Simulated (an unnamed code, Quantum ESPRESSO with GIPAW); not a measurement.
## 19F and 67Zn NMR of ZnF2, calculated

Wanted: NMR shieldings and quadrupolar couplings for each site of ZnF2.

What was measured: 19F isotropic shift -200.7 ppm, in “NMR parameters in alkali, alkaline earth and rare earth fluorides from first principle calculations” (2011; arXiv:1105.1645), quoting earlier work. Shifts are on the scales named with the reference lines below.

Main program and level: Quantum ESPRESSO with GIPAW 8.0dev (patched build); DFT, PBE, plane-wave PAW (pslibrary 1.0.0 recipes), scalar-relativistic, GIPAW; a patched development version of the program.

This is a report of a sequence of runs, with most program output left out.

## Step 1: The starting structure

Symmetry: P4_2/mnm, No. 136, tetragonal system. The conventional cell has a = 4.705 Å, b = 4.705 Å, c = 3.134 Å, α = 90.00°, β = 90.00°, γ = 90.00°. Nearest to Zn lie 6 F at 2.01 to 2.05 Å. F has 3 Zn at 2.01 to 2.05 Å nearest. Farther neighbours and most contacts between anions are not listed.

The cell is an entry of the Crystallography Open Database.

## Step 2: Self-consistent run

GIPAW is a response on top of the ground state, so the wavefunctions come first. Their errors pass straight into the induced current, hence the tight threshold. No empty states are asked for: the response is solved without them. The mesh has a spacing of 0.34 Å⁻¹ at most. The PAW files were made with ld1.x from the pslibrary 1.0.0 recipes, with GIPAW reconstruction switched on (the recipe of F slightly mended, as the packaged one fails to give a sound file).

Contents of scf.in:

```
&control
  calculation = 'scf'
  prefix = 'x'
  outdir = './tmp/'
  pseudo_dir = './'
/
&system
  ibrav = 0
  nat = 6
  ntyp = 2
  ecutwfc = 55
  ecutrho = 330
  nbnd = 26
/
&electrons
  conv_thr = 1.0d-10
  mixing_beta = 0.7
  electron_maxstep = 100
/
ATOMIC_SPECIES
  Zn 65.380 Zn.pbe-dn-kjpaw_psl.1.0.0-gipaw.UPF
  F 18.998 F.pbe-n-kjpaw_psl.1.0.0-gipaw.UPF
CELL_PARAMETERS angstrom
  4.70480000 0.00000000 0.00000000
  0.00000000 4.70480000 0.00000000
  0.00000000 0.00000000 3.13380000
ATOMIC_POSITIONS crystal
  Zn 0.50000000 0.50000000 0.50000000
  Zn 0.00000000 0.00000000 0.00000000
  F 0.80240000 0.19760000 0.50000000
  F 0.69760000 0.69760000 0.00000000
  F 0.19760000 0.80240000 0.50000000
  F 0.30240000 0.30240000 0.00000000
K_POINTS automatic
  4 4 6 1 1 1
```

Run with:

```
mpirun -np 4 pw.x -nk 4 -in scf.in > scf.out
```

It converged in 11 cycles to an estimated accuracy of 9e-11 Ry, on 9 irreducible k-points.

## Step 3: GIPAW: job nmr

The job finds the current that a weak uniform field induces (applied as a long wave, q_gipaw) and the field that this current makes at each nucleus. On atoms with p or d valence electrons much of the paramagnetic part arises close to the nucleus, where the PAW partial waves rebuild the true states. pawproj makes the reconstruction use the PAW data sets' own projectors.

Contents of nmr.in:

```
&inputgipaw
  job = 'nmr'
  prefix = 'x'
  tmp_dir = './tmp/'
  restart_mode = 'from_scratch'
  verbosity = 'low'
  q_gipaw = 0.01
  spline_ps = .true.
  conv_threshold = 1.0d-14
  use_nmr_macroscopic_shape = .false.
  pawproj(1) = .true.
  pawproj(2) = .true.
/
```

Run with:

```
mpirun -np 4 gipaw.x -in nmr.in > nmr.out
```

The f-sum rule is met to 0.0094 of 35.5 (0.03 %). Converged shieldings require that this miss be small, but a small miss does not prove them.

From the symmetric part of each tensor, with principal values σ11 ≤ σ22 ≤ σ33: σ_iso is their mean, the span is σ33 − σ11 and the skew 3(σ_iso − σ22)/span. (gipaw.x prints an anisotropy in another convention.)

| site | atom no. | atoms in cell | σ_iso (ppm) | span (ppm) | skew |
| --- | --- | --- | --- | --- | --- |
| Zn | 1 | 2 | 1826 | 82 | 0.08 |
| F | 3 | 4 | 345.8 | 55.5 | -0.16 |

The macroscopic shape term is switched off. For a spherical sample the valence susceptibility of this run would add about 9 ppm to every site, a rough estimate, since the susceptibility converges slowly and lacks part of the PAW terms. Differences within the crystal don't depend on it, but shieldings of different compounds can't be compared to better than a few ppm without it.

In this run the largest span is that of Zn (site symmetry mmm), with principal values 1786, 1824 and 1868 ppm.

## Step 4: Field gradients

67Zn has a quadrupole moment, which couples to the field gradient and broadens the lines. The gradient is a property of the ground-state density and needs no response; it is taken from a second code that counts the whole PAW charge. C_Q = eQV_zz/h, with Q = 0.122 barn for 67Zn.

This step: DFT, PBE, plane-wave PAW, default files (PAW set soft_2), scalar-relativistic, field gradients (unnamed code), on the same atoms.

The gradients were asked for in a first single point on this cell, whose log ends:

```text
[... set-up, SCF cycles and energies left out ...]
--- PAW observables at the nuclei: V_zz in 10²¹ V/m², potentials from the cell's mean, atoms counted from 1 ---
  atom   1  Zn V_zz =    +2.166157   η = 0.1662   by run symmetry: allowed   C_q = +6.3900 MHz
  atom   2  Zn V_zz =    +2.166157   η = 0.1662   by run symmetry: allowed   C_q = +6.3900 MHz
  atom   3  F  V_zz =    -8.992959   η = 0.4394   by run symmetry: allowed
  atom   4  F  V_zz =    -8.992959   η = 0.4394   by run symmetry: allowed
  atom   5  F  V_zz =    -8.992959   η = 0.4394   by run symmetry: allowed
  atom   6  F  V_zz =    -8.992959   η = 0.4394   by run symmetry: allowed
[the lines on potentials at the nuclei are left out]
```

The job ended after 0.81 s (4 threads of Intel Xeon Platinum 8488C (Sapphire Rapids), shared host; peak memory 0.47 GiB).

gipaw.x (job efg) gives them too; on PAW files it lacks the augmentation charge of neighbouring atoms. V_zz in 10²¹ V/m²:

| site | unnamed code | gipaw.x | η_Q, first | η_Q, second |
| --- | --- | --- | --- | --- |
| Zn | 2.166 | 1.804 | 0.17 | 0.49 |
| F | -8.993 | -11.903 | 0.44 | 0.51 |

Among gradients over 0.05 the ratio is farthest from one on F, by 32 %; the first column is used below.

Among nuclei of half-integer spin the second-order effect is largest for 67Zn on Zn (spin 5/2, C_Q 6.39 MHz): at 9.4 T it moves the centre of gravity of the MAS line by -393 ppm from δ_iso, and by a quarter of that at twice the field, by δ_Q = −(3/40)(C_Q/ν0)²(1 + η²/3)[I(I+1) − 3/4]/[I²(2I−1)²] × 10⁶ ppm with ν0 = 25.1 MHz.

## Step 5: Sites, surroundings and shifts

A shielding is counted from the bare nucleus and a shift from a reference compound, with the opposite sign. A fitted line does better than one reference, as its slope takes up part of the functional's error.

Reference lines, from the same functional and files: 19F: δ = (115.2 − σ) / 1.188, zero at CFCl3, fitted to 6 measured values, from BaF2, CdF2, KF, LiF, MgF2 and NaF, with a scatter of 6.4 ppm r.m.s. (this compound left out) (CaF2 fall off this line, as semilocal functionals put their cations' empty d or f shells too low, and are left out), on σ without the shape term. Kinds of site that fitted badly were split off after the misses were seen, so the scatter is that of the points kept.

Covalently bonded atoms count as neighbours within 1.18 times the sum of their radii. Otherwise a cation's neighbours lie within 1.2 times its shortest bond (1.3 for large cations, each anion's radius taken off where they differ), and an anion's are the cations that count it.

| site | atom no. | atoms in cell | surroundings | bonds (Å) | δ_iso (ppm) | C_Q (MHz) | η_Q |
| --- | --- | --- | --- | --- | --- | --- | --- |
| Zn | 1 | 2 | ZnF6 | 2.01 to 2.05 | - | 6.39 | 0.17 |
| F | 3 | 4 | bound to Zn3 | 2.01 to 2.05 | -194.1 | - | - |

Simulated spectrum, 19F MAS at 100 kHz, 20 T (801.6 MHz), lines broadened by 2 ppm; rigid lattice, with dipolar and J couplings left out: a single narrow line at -194.1 ppm.

Simulated spectrum: 67Zn fast MAS, 16.4 T (43.8 MHz), central transition to second order, lines broadened by 4.1 ppm; the axis counts ppm from the isotropic position of Zn, as −Δσ; rigid lattice, with dipolar and J couplings and satellite transitions left out.

(offset (ppm), intensity): (-4, 0.00), (-14, 0.00), (-25, 0.01), (-36, 0.48), (-46, 0.58), (-56, 0.75), (-62, 1.00), (-67, 0.76), (-77, 0.58), (-88, 0.50), (-98, 0.46), (-108, 0.43), (-119, 0.42), (-130, 0.41), (-141, 0.41), (-150, 0.42), (-161, 0.45), (-172, 0.50), (-182, 0.61), (-189, 0.88), (-192, 0.71), (-203, 0.46), (-213, 0.35), (-224, 0.08), (-234, 0.07), (-245, 0.07), (-255, 0.06), (-266, 0.06), (-277, 0.06), (-286, 0.06), (-297, 0.06), (-308, 0.06), (-318, 0.05), (-328, 0.00), (-339, 0.00), (-349, 0.00)

Most prominent maxima (ppm: height): -62: 1.00, -189: 0.88.

## Step 6: What the settings change

Each row names what was changed: another mesh tests the sampling of the zone; another functional shows how far the paramagnetic term hangs on the exchange-correlation form; another cutoff tests the basis.

Changes of σ_iso (ppm) against the run above (PBE, cutoffs 55 and 330 Ry, mesh 4×4×6). A run is marked as doubtful where the f-sum miss passes 0.015 electrons, or that much for each three atoms in larger cells (with Tl, Pb, Hg, Bi or Sn a third of that, or a mesh spacing over 0.26 Å⁻¹), or where the susceptibility is unphysically large.

| run | f-sum miss | Zn | F |
| --- | --- | --- | --- |
| mesh 5×5×7 | 0.0099 | -0.1 | -0.5 |
| LDA | 0.0089 | -47.0 | -15.8 |
| cutoffs 40 and 320 Ry (marked) | 0.057 | -0.5 | +0.1 |
| mesh 3×3×4 (coarse on purpose) | 0.018 | +1.2 | +5.1 |
| Wu-Cohen | 0.0090 | -20.6 | -6.5 |
| cutoffs 70 and 420 Ry | 0.0012 | +0.4 | -0.3 |

The largest move is -47.0 ppm, on Zn, from LDA.

## Step 7: Comparison with the measured values

| quantity | site | measured | calculated | difference |
| --- | --- | --- | --- | --- |
| 19F isotropic shift (ppm) | F | -200.7 | -194.1 | +6.6 |

## Step 8: Summary of results

```
19F shift                         : -194.1 ppm
67Zn shielding without shape term : 1826 ppm
67Zn size of C_Q                  : 6.39 MHz
```

19F has one site (bound to Zn3), with isotropic shift -194.1 ppm. Verdict on the shifts: 19F good, missed by 6.7 ppm at most, 1.0 times the scatter of its line. Going to mesh 5×5×7 changes no isotropic shielding by more than 0.47 ppm, so the main run is converged in that respect. Going to cutoffs 70 and 420 Ry changes no isotropic shielding by more than 0.41 ppm, so the main run is converged in that respect. The run with mesh 3×3×4 is off by 5.1 ppm on F. The largest change with the functional is 47.0 ppm in absolute shielding; part of that drops out once each functional has its own reference line. This build of gipaw.x prints that it is not audited and that its numbers are no references by themselves. It also reports spline_ps as false although the input sets it; why was not traced.

[Logs are printed without paths, hosts, clocks, repeated set-up lines and the standing remarks that a program may print on its own settings, such as how far it seeks lower states.]

[Hosts, paths, dates, database ids (printed as entryN), source tags and the programs' standing remarks are cut or masked in the printed files.]

[Where no reference line passes its bar on scatter, no shift is given, so a measured shift of this compound may stand uncompared.]
